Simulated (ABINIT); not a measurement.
**Excitons of InP (F-43m) on ever denser meshes**

Aim: follow the lowest exciton of InP (F-43m) as the mesh is refined.

Program: ABINIT 10.8.3. Level of theory: PBE and many-body steps on it, plane waves. Results are calculated unless marked as measured.

**1. Set-up**

The structure is cubic, space group F-43m (No. 216). Conventional cell: a = 5.869 Å, b = 5.869 Å, c = 5.869 Å, α = 90.00°, β = 90.00°, γ = 90.00°. Nearest to In lie 4 P at 2.54 Å. Nearest to P lie 4 In at 2.54 Å. Farther neighbours are not listed.

Structure file:

```cif
data_structure
_symmetry_space_group_name_H-M 'P 1'
_symmetry_Int_Tables_number 1
_cell_length_a 4.1498
_cell_length_b 4.1498
_cell_length_c 4.1498
_cell_angle_alpha 60.000
_cell_angle_beta 60.000
_cell_angle_gamma 60.000
_cell_volume 50.53
loop_
_atom_site_label
_atom_site_type_symbol
_atom_site_fract_x
_atom_site_fract_y
_atom_site_fract_z
_atom_site_occupancy
In1 In 0.00000 0.00000 0.00000 1
P2 P 0.25000 0.25000 0.25000 1
```

The cell and positions come from the Crystallography Open Database and are kept as given unless a step says otherwise.

**2. Empty states on the mesh, 4×4×4 mesh, 118 bands**

This step: ABINIT 10.8.3; DFT, PBE, plane waves, norm-conserving pseudopotentials.

The sums over transitions need many empty states on a uniform mesh; this step solves for them.

run.abi

```
acell 3*1.0 Angstrom
rprim 
  -0.000000000000 2.934350000000 2.934350000000
  2.934350000000 -0.000000000000 2.934350000000
  2.934350000000 2.934350000000 -0.000000000000
ntypat 2
znucl 49 15
natom 2
typat 1 2
xred 
  0.000000000000 0.000000000000 0.000000000000
  0.250000000000 0.250000000000 0.250000000000
pp_dirpath "pseudos"
pseudos "In.upf, P.upf"
ecut 33
ngkpt 4 4 4
nshiftk 1
shiftk 0 0 0
kptopt 1
chksymbreak 0
irdden 1
istwfk *1
nband 118
prtvol 0
optdriver 6
gwr_task "HDIAGO"
paral_kgb 0
occopt 1
indata_prefix "in"
outdata_prefix "out"
tmpdata_prefix "tmp"
```

Launch:

```bash
OMP_NUM_THREADS=1 mpirun -n 4 abinit run.abi > log
```

Output:

```text
.Version 10.8.3 of ABINIT. v10.8.2 released Aug 2026.

 Symmetries : space group F-4 3 m (#216); Bravais cF (face-center cubic)
[... echo of the input left out ...]
== DATASET  1 ==================================================================
-   mpi_nproc: 4, omp_nthreads: 1 (-1 if OMP is not activated)

--- !DatasetInfo
iteration_state: {dtset: 1, }
dimensions: {natom: 2, nkpt: 8, mband: 118, nsppol: 1, nspinor: 1, nspden: 1, mpw: 3119, }
cutoff_energies: {ecut:  33.0, pawecutdg:  -1.0, }
[...]
Direct band gap semiconductor
 Fundamental gap:     0.688 (eV)
   VBM:     4.922 (eV) at k: [ 0.0000E+00,  0.0000E+00,  0.0000E+00]
   CBM:     5.610 (eV) at k: [ 0.0000E+00,  0.0000E+00,  0.0000E+00]
 Direct gap:         0.688 (eV) at k: [ 0.0000E+00,  0.0000E+00,  0.0000E+00]

== END DATASET(S) ==============================================================
================================================================================

 -outvars: echo values of variables after computation  --------
           etotal      0.0000000000E+00
            nband         118
             nkpt           8
          spgroup         216
 [... the other variables as echoed above ...]

 Calculation completed.
```

Run time: 37 s. Hardware: 4 MPI ranks of Intel Xeon Platinum 8488C (Sapphire Rapids), shared host; peak memory 2.3 GiB; 2.4 min of CPU time.

Numbers from this step:

| Item | Value |
| --- | --- |
| gap | 0.6876 eV |
| k of the valence top | 0, 0, 0 |
| k of the conduction bottom | 0, 0, 0 |
| least direct gap | 0.6876 eV |
| k points computed | 8 |
| lowest point of the top converged band, above the valence top | 80.1345 eV |

On this mesh the gap is 0.688 eV.

The density comes from a self-consistent run that is not shown.

**3. Screening, 4×4×4 mesh, 110 bands, screening to 149.7 eV**

The RPA dielectric matrix is built and inverted for each q.

This step: RPA screening on PBE, plane waves, norm-conserving pseudopotentials.

run.abi: that of step 2 with these lines changed.

```diff
@@ -20,10 +20,11 @@
 chksymbreak 0
-irdden 1
 istwfk *1
-nband 118
-prtvol 0
-optdriver 6
-gwr_task "HDIAGO"
-paral_kgb 0
 occopt 1
+irdwfk 1
+optdriver 3
+nband 110
+ecuteps 5.5
+inclvkb 2
+awtr 1
+symchi 1
 indata_prefix "in"
```

Output:

```text
.Version 10.8.3 of ABINIT. v10.8.2 released Aug 2026.

 Symmetries : space group F-4 3 m (#216); Bravais cF (face-center cubic)
[... echo of the input left out ...]
== DATASET  1 ==================================================================
-   mpi_nproc: 4, omp_nthreads: 1 (-1 if OMP is not activated)

--- !DatasetInfo
iteration_state: {dtset: 1, }
dimensions: {natom: 2, nkpt: 8, mband: 110, nsppol: 1, nspinor: 1, nspden: 1, mpw: 3119, }
cutoff_energies: {ecut:  33.0, pawecutdg:  -1.0, }
[...]
--------------------------------------------------------------------------------
[... chi0 elements left out ...]
 For q-point:  0.000010 0.000020 0.000030
  dielectric constant =  47.1864
  dielectric constant without local fields =  49.8053

  Average fulfillment of the sum rule on Im[epsilon] for q-point    1 :     62.76  [%]
[... wings left out ...]
  q-point number  2        q = ( 0.250000, 0.000000, 0.000000) [r.l.u.]
--------------------------------------------------------------------------------
[... chi0 elements left out ...]
  Average fulfillment of the sum rule on Im[epsilon] for q-point    2 :     74.72  [%]

 [... 6 further q-points ...]
```

It took 28 s on 4 MPI ranks; peak memory 0.91 GiB.

Numbers from this step:

```yaml
eps_infinity_with_local_fields_on_this_mesh_along_the_program_s_q_direction: 47.19
the_same_without_local_fields: 49.81
plasma_frequency: 26.64 eV
plane_waves_in_the_screening_matrix: 181
```

Local fields lower ε∞ by 5 %. On a Γ-centred mesh this coarse the value itself is usually too large, while a short band sum pulls it down.

**4. Self-energy, 4×4×4 mesh, 110 bands, screening to 149.7 eV**

The self-energy is evaluated for the states that the input lists, and the levels follow from it, in one-shot runs by the linearised quasiparticle equation.

This step: G0W0 on PBE, plane waves, norm-conserving pseudopotentials.

run.abi: that of step 3 with these lines changed.

```diff
@@ -23,8 +23,15 @@
 irdwfk 1
-optdriver 3
+optdriver 4
 nband 110
+gwcalctyp 0
+ecutsigx 33
+symsigma 1
+nkptgw 1
+kptgw 
+  0.0000000000 0.0000000000 0.0000000000
+bdgw 
+  11 17
 ecuteps 5.5
-inclvkb 2
-awtr 1
-symchi 1
+irdscr 1
+ppmodel 1
 indata_prefix "in"
```

Output:

```text
.Version 10.8.3 of ABINIT. v10.8.2 released Aug 2026.

 Symmetries : space group F-4 3 m (#216); Bravais cF (face-center cubic)
[... echo of the input left out ...]
== DATASET  1 ==================================================================
-   mpi_nproc: 4, omp_nthreads: 1 (-1 if OMP is not activated)

--- !DatasetInfo
iteration_state: {dtset: 1, }
dimensions: {natom: 2, nkpt: 8, mband: 110, nsppol: 1, nspinor: 1, nspden: 1, mpw: 3119, }
cutoff_energies: {ecut:  33.0, pawecutdg:  -1.0, }
[...]
15   9.010 -10.776  -6.305  -4.211   0.795  -0.258 -10.570   0.206   9.216
       16   9.010 -10.776  -6.305  -4.211   0.795  -0.258 -10.570   0.206   9.216
       17   9.010 -10.776  -6.305  -4.211   0.795  -0.258 -10.570   0.206   9.216

== END DATASET(S) ==============================================================
================================================================================

 -outvars: echo values of variables after computation  --------
           etotal      0.0000000000E+00
            nband         110
             nkpt           8
          spgroup         216
 [... the other variables as echoed above ...]

 Calculation completed.
```

Wall time 5.2 s (4 MPI ranks); peak memory 0.61 GiB; 20 s of CPU time.

This step gave:

```yaml
g0w0_gap_on_the_points_computed: 1.345 eV
starting_gap_on_the_mesh: 0.6876 eV
k_of_the_valence_top: 0, 0, 0
k_of_the_conduction_bottom: 0, 0, 0
least_direct_g0w0_gap_on_the_computed_points: 1.345 eV
```

The gap on the mesh goes from 0.69 eV to 1.34 eV, a correction of +0.66 eV.

The gap opens by 0.657 eV; the next steps shift the empty bands rigidly by 0.657 eV.

**5. Excitons**

Optical absorption needs the electron-hole interaction, solved here in a basis of vertical transitions on the mesh.

This step: Bethe-Salpeter equation on PBE with a scissors shift, plane waves, norm-conserving pseudopotentials.

run.abi: that of step 4 with these lines changed.

```diff
@@ -23,15 +23,17 @@
 irdwfk 1
-optdriver 4
-nband 110
-gwcalctyp 0
-ecutsigx 33
-symsigma 1
-nkptgw 1
-kptgw 
-  0.0000000000 0.0000000000 0.0000000000
-bdgw 
-  11 17
-ecuteps 5.5
+optdriver 99
+bs_calctype 1
+mbpt_sciss 0.657 eV
+bs_loband 11
+nband 17
+bs_exchange_term 1
+bs_coulomb_term 11
+bs_coupling 0
+bs_algorithm 1
+bs_freq_mesh 0 7 0.05 eV
+zcut 0.15 eV
+ecuteps 4
+ecutwfn 16.5
+inclvkb 2
 irdscr 1
-ppmodel 1
 indata_prefix "in"
```

Output:

```text
.Version 10.8.3 of ABINIT. v10.8.2 released Aug 2026.

 Symmetries : space group F-4 3 m (#216); Bravais cF (face-center cubic)
[... echo of the input left out ...]
== DATASET  1 ==================================================================
-   mpi_nproc: 4, omp_nthreads: 1 (-1 if OMP is not activated)

--- !DatasetInfo
iteration_state: {dtset: 1, }
dimensions: {natom: 2, nkpt: 8, mband: 17, nsppol: 1, nspinor: 1, nspden: 1, mpw: 1106, }
cutoff_energies: {ecut:  16.5, pawecutdg:  -1.0, }
electrons: {nelect:   2.60000000E+01, charge:   0.00000000E+00, occopt:   1.00000000E+00, tsmear:   1.00000000E-02, }

 Exciton: Calculation of dielectric properties by solving the Bethe-Salpeter equation
 in frequency domain and reciprocal space on a transitions basis set.
 Based on a program developed by L. Reining, V. Olevano, F. Sottile,
 S. Albrecht, and G. Onida. Incorporated in ABINIT by M. Giantomassi.

.Using double precision arithmetic ; gwpc =  8

[... cell and pseudopotentials left out ...]
--------------------------------------------------------------------------------

 ==== K-mesh for the wavefunctions ====
 Number of points in the irreducible wedge :     8
[... list of points left out ...]
 Together with 24 symmetry operations and time-reversal symmetry
 yields    64 points in the full Brillouin Zone.

 ==== Q-mesh for the screening function ====
 Number of points in the irreducible wedge :     8
[... list of points left out ...]
 Together with 24 symmetry operations and time-reversal symmetry
 yields    64 points in the full Brillouin Zone.

 vcoul_init : cutoff-mode = AUXILIARY_FUNCTION
 q-points for optical limit:   1
     1)      0.000010    0.000020    0.000030
 setmesh: FFT mesh size selected  =    24x   24x   24
          total number of points  =        13824

 ==== Fundamental parameters for the solution of the Bethe-Salpeter equation: ====
 Algorithm: Direct diagonalization.
 Dimension of the v, W matrices,  npweps  = 137
 Cutoff for the wavefunctions,    npwwfn  = 1067
 Number of k-points in the IBZ,   nkibz   = 8
 Highest empty band included,     nband   = 17
 === Spin UP ===
 Number of resonant transitions          768
 Lowest occupied state                   11
 Highest occupied state                  13
 Lowest unoccupied state                 14
 Highest unoccupied state                17
 Minimum frequency [eV]           Emin    =   0.00
 Maximum frequency [eV]           Emax    =   7.00
 Frequency step [eV]              dE      =   0.05
 Lorentzian broadening [eV]       eta     =   0.15
 RPA L0 with KS energies and KS wavefunctions
 Scissors operator energy [eV] =          0.66
 Local fields effects (v term) included
 Excitonic effects (W term) included
 Full W_GG' included
 W is read from an external SCR file
 Resonant-only calculation (Hermitian case)

 Calculating epsilon_Macro(q-->0,w), along the following directions:
 q = (  1.019061  0.000000  0.000000) [r.l.u.]
 q = (  0.000000  1.019061  0.000000) [r.l.u.]
 q = (  0.000000  0.000000  1.019061) [r.l.u.]
 q = (  0.000000  0.882533  0.882533) [r.l.u.]
 q = (  0.882533  0.000000  0.882533) [r.l.u.]
 q = (  0.882533  0.882533  0.000000) [r.l.u.]
 Number of electrons calculated from density =   25.8981; Expected =   26.0000
 average of density, n =  0.075946
 r_s =    1.4649
 omega_plasma =   26.5833 [eV]

. Writing resonant excitonic Hamiltonian on file out_BSR; file size=   0.00 [Gb].
 Direct diagonalization of the resonant excitonic Hamiltonian, Matrix size= 768
. Using LAPACK sequential version.
 Excitonic eigenvalues in eV up to n=   32
   1.29835   1.29906   1.29963   2.86595   2.87480   2.87509   2.91183   2.91859
   2.91876   2.93990   2.94019   2.96014   2.96043   2.96066   2.96099   2.96114
   2.96150   2.96340   2.96345   3.06239   3.06301   3.07953   3.08014   3.08033
   3.08096   3.08169   3.08187   4.46518   4.46916   4.47168   4.48968   4.49148

 First excitonic eigenvalue=    1.30 [eV]
 Last  excitonic eigenvalue=   15.92 [eV]

 GW  direct gap       1.34  0.00 [eV]
 EXC direct gap       1.30  0.00 [eV]
 EXC binding energy   0.05  0.00 [eV]

 Excitonic eigenvalues up to the GW energy gap [eV]
  1 (  1.30  0.00)
  2 (  1.30  0.00)
  3 (  1.30  0.00)

 Macroscopic dielectric function:
 omega [eV] <KS_RPA_nlf>  <GW_RPA_nlf>  <BSE>
   0.0000  48.0038   0.0000  30.2602   0.0000  33.0059   0.0000
   0.0500  48.1419   1.0133  30.2846   0.1537  33.0360   0.1901
   0.1000  48.5610   2.0825  30.3582   0.3096  33.1267   0.3833
   0.1500  49.2757   3.2706  30.4819   0.4703  33.2794   0.5827
   0.2000  50.3104   4.6576  30.6575   0.6382  33.4963   0.7919
   0.2500  51.6983   6.3529  30.8876   0.8163  33.7807   1.0146
   0.3000  53.4773   8.5163  31.1754   1.0078  34.1372   1.2554
   0.3500  55.6767  11.3917  31.5254   1.2166  34.5715   1.5196
   0.4000  58.2797  15.3628  31.9431   1.4476  35.0910   1.8139
   0.4500  61.1201  21.0361  32.4354   1.7065  35.7050   2.1465

 Writing KS-RPA macroscopic dielectric function without local fields to file: out_RPA_NLF_MDF
 Writing GW-RPA macroscopic dielectric function without local fields to file: out_GW_NLF_MDF
 Writing EXC Macroscopic dielectric function to file: out_EXC_MDF

== END DATASET(S) ==============================================================
================================================================================

 -outvars: echo values of variables after computation  --------
           etotal      0.0000000000E+00
            nband          17
             nkpt           8
          spgroup         216
 [... the other variables as echoed above ...]

 Calculation completed.
```

Run time: 20 s. Hardware: 4 MPI ranks; peak memory 0.37 GiB; 77 s of CPU time.

This step gave:

* direct gap of the transition levels: 1.345 eV
* transitions in the window: 768
* first strong exciton (over a fiftieth of the strongest listed): 1.298 eV
* lowest state: 1.298 eV
* binding of the lowest state below the direct gap: 0.04665 eV
* Coulomb term of one mesh cell: 0.05861 eV

The binding is 0.80 times the screened Coulomb term of one mesh cell (0.06 eV), so it is not shown settled.

The lowest state lies at 1.298 eV, 0.047 eV under the direct gap.

Lines within 3 meV are set at the lowest of them, and the highest group, which the list may cut short, is left out. Exciton lines, with heights relative to the strongest:

| position (eV) | lines merged | oscillator strength, relative |
| --- | --- | --- |
| 1.298 | 3 | 100 |
| 2.866 | 1 | 24 |
| 2.875 | 2 | 42 |
| 2.912 | 1 | 0.0 |
| 2.919 | 2 | 0.7 |
| 2.940 | 2 | 0.3 |

Mean over the three Cartesian directions of q; broadening 0.15 eV; transition window only. Limits: finite bands, cutoff and mesh; no spin-orbit coupling; coarse k mesh; exciton not shown settled in the k mesh. ε₂ against photon energy; read off at these points:

```csv
photon energy (eV),BSE,no electron-hole interaction,"Kohn-Sham, no shift"
0.00,0,0,0
0.20,0.793,0.638,4.66
0.40,1.82,1.45,15.4
0.60,3.50,2.74,57.2
0.70,4.90,3.77,76.6
0.80,7.07,5.33,49.4
1.00,17.6,12.4,14.6
1.20,61.0,40.4,6.65
1.30,87.6,71.5,5.17
1.35,78.6,77.8,4.71
1.40,60.5,68.6,4.38
1.60,18.1,20.4,4.04
1.80,8.28,8.40,5.19
2.00,5.58,5.10,9.58
2.20,5.33,4.27,27.8
2.35,6.53,4.59,53.9
2.40,7.34,4.89,52.4
2.60,15.5,7.91,21.0
2.80,50.0,19.7,8.10
2.90,60.5,36.3,5.97
3.00,40.8,53.6,4.84
3.20,15.3,29.6,4.08
3.40,6.81,10.2,4.70
3.60,4.43,5.49,7.66
3.80,3.92,4.23,19.2
4.00,4.72,4.44,38.2
4.20,8.19,6.46,39.8
4.40,22.6,14.2,29.0
4.55,36.5,29.3,18.9
4.60,36.3,34.0,16.0
4.80,28.2,38.2,7.18
5.00,19.2,36.6,5.55
5.20,9.33,19.3,9.45
5.40,4.67,8.74,12.2
5.60,3.58,5.59,6.80
5.80,5.27,7.55,8.44
6.00,9.63,14.0,4.11
6.20,5.14,7.22,2.50
6.40,6.55,8.65,2.14
6.60,4.23,4.96,3.06
6.80,2.41,2.93,2.68
```

**6. Triplet (no exchange term)**

run.abi: that of step 5 with these lines changed.

```diff
@@ -27,4 +27,4 @@
 bs_loband 11
-nband 17
-bs_exchange_term 1
+nband 15
+bs_exchange_term 0
 bs_coulomb_term 11
@@ -32,3 +32,3 @@
 bs_algorithm 1
-bs_freq_mesh 0 7 0.05 eV
+bs_freq_mesh 0 5 0.05 eV
 zcut 0.15 eV
```

Output:

```text
.Version 10.8.3 of ABINIT. v10.8.2 released Aug 2026.

 Symmetries : space group F-4 3 m (#216); Bravais cF (face-center cubic)
[... echo of the input left out ...]
== DATASET  1 ==================================================================
-   mpi_nproc: 4, omp_nthreads: 1 (-1 if OMP is not activated)

--- !DatasetInfo
iteration_state: {dtset: 1, }
dimensions: {natom: 2, nkpt: 8, mband: 15, nsppol: 1, nspinor: 1, nspden: 1, mpw: 1106, }
cutoff_energies: {ecut:  16.5, pawecutdg:  -1.0, }
electrons: {nelect:   2.60000000E+01, charge:   0.00000000E+00, occopt:   1.00000000E+00, tsmear:   1.00000000E-02, }

 Exciton: Calculation of dielectric properties by solving the Bethe-Salpeter equation
 in frequency domain and reciprocal space on a transitions basis set.
 Based on a program developed by L. Reining, V. Olevano, F. Sottile,
 S. Albrecht, and G. Onida. Incorporated in ABINIT by M. Giantomassi.

.Using double precision arithmetic ; gwpc =  8

[... cell and pseudopotentials left out ...]
--------------------------------------------------------------------------------

 ==== K-mesh for the wavefunctions ====
 Number of points in the irreducible wedge :     8
[... list of points left out ...]
 Together with 24 symmetry operations and time-reversal symmetry
 yields    64 points in the full Brillouin Zone.

 ==== Q-mesh for the screening function ====
 Number of points in the irreducible wedge :     8
[... list of points left out ...]
 Together with 24 symmetry operations and time-reversal symmetry
 yields    64 points in the full Brillouin Zone.

 vcoul_init : cutoff-mode = AUXILIARY_FUNCTION
 q-points for optical limit:   1
     1)      0.000010    0.000020    0.000030
 setmesh: FFT mesh size selected  =    24x   24x   24
[...]
q = (  0.882533  0.882533  0.000000) [r.l.u.]
 Number of electrons calculated from density =   25.8981; Expected =   26.0000
 average of density, n =  0.075946
 r_s =    1.4649
 omega_plasma =   26.5833 [eV]

. Writing resonant excitonic Hamiltonian on file out_BSR; file size=   0.00 [Gb].
 Direct diagonalization of the resonant excitonic Hamiltonian, Matrix size= 384
. Using LAPACK sequential version.
 Excitonic eigenvalues in eV up to n=   32
   1.27292   1.27370   1.27424   2.80881   2.82132   2.82172   2.90101   2.90167
   2.90297   2.91806   2.91867   2.95797   2.95815   2.95857   2.95870   2.95893
   2.96037   2.96069   2.96097   3.05513   3.05575   3.07677   3.07799   3.07816
   3.07961   3.07993   3.08013   4.41328   4.41869   4.41991   4.44851   4.45148

 First excitonic eigenvalue=    1.27 [eV]
 Last  excitonic eigenvalue=   11.13 [eV]

 GW  direct gap       1.34  0.00 [eV]
 EXC direct gap       1.27  0.00 [eV]
 EXC binding energy   0.07  0.00 [eV]

 Excitonic eigenvalues up to the GW energy gap [eV]
  1 (  1.27  0.00)
  2 (  1.27  0.00)
  3 (  1.27  0.00)

 Macroscopic dielectric function:
 omega [eV] <KS_RPA_nlf>  <GW_RPA_nlf>  <BSE>
   0.0000  46.9783   0.0000  29.3392   0.0000  32.9325   0.0000
   0.0500  47.1163   1.0129  29.3636   0.1533  32.9644   0.2025
   0.1000  47.5351   2.0815  29.4369   0.3089  33.0608   0.4084
[...]
0.4000  57.2488  15.3587  31.0184   1.4448  35.1550   1.9466
   0.4500  60.0878  21.0315  31.5097   1.7033  35.8120   2.3087

 Writing KS-RPA macroscopic dielectric function without local fields to file: out_RPA_NLF_MDF
 Writing GW-RPA macroscopic dielectric function without local fields to file: out_GW_NLF_MDF
 Writing EXC Macroscopic dielectric function to file: out_EXC_MDF

== END DATASET(S) ==============================================================
================================================================================

 -outvars: echo values of variables after computation  --------
           etotal      0.0000000000E+00
            nband          15
             nkpt           8
          spgroup         216
 [... the other variables as echoed above ...]

 Calculation completed.
```

The job ended after 6.8 s (4 MPI ranks; peak memory 0.35 GiB).

The lowest triplet lies at 1.273 eV; without spin-orbit coupling triplets are dark, so no spectrum is read.

(Part 1 of 3 ends here.)

[Paths, hosts, dates, memory and timing lines, banners, echoed tables and standing remarks are left out of the program output.]

[Logs are printed without paths, hosts, clocks, repeated set-up lines and the standing remarks that a program may print on its own settings, such as how far it seeks lower states.]

[Runs of the session that timed out or met a known fault of the program may be left out.]

[Hosts, paths, dates, database ids (printed as entryN), source tags and the programs' standing remarks are cut or masked in the printed files.]

[G0W0 gaps are taken among the corrected bands and points alone; a level outside them can change the order at an edge.]

[Where the unnamed code stands beside ABINIT at settings called matched, ABINIT's density can come from a denser mesh and the files from another edition; pairs whose starting gaps differed by over 0.03 eV were left out, so agreement reads better than it is.]
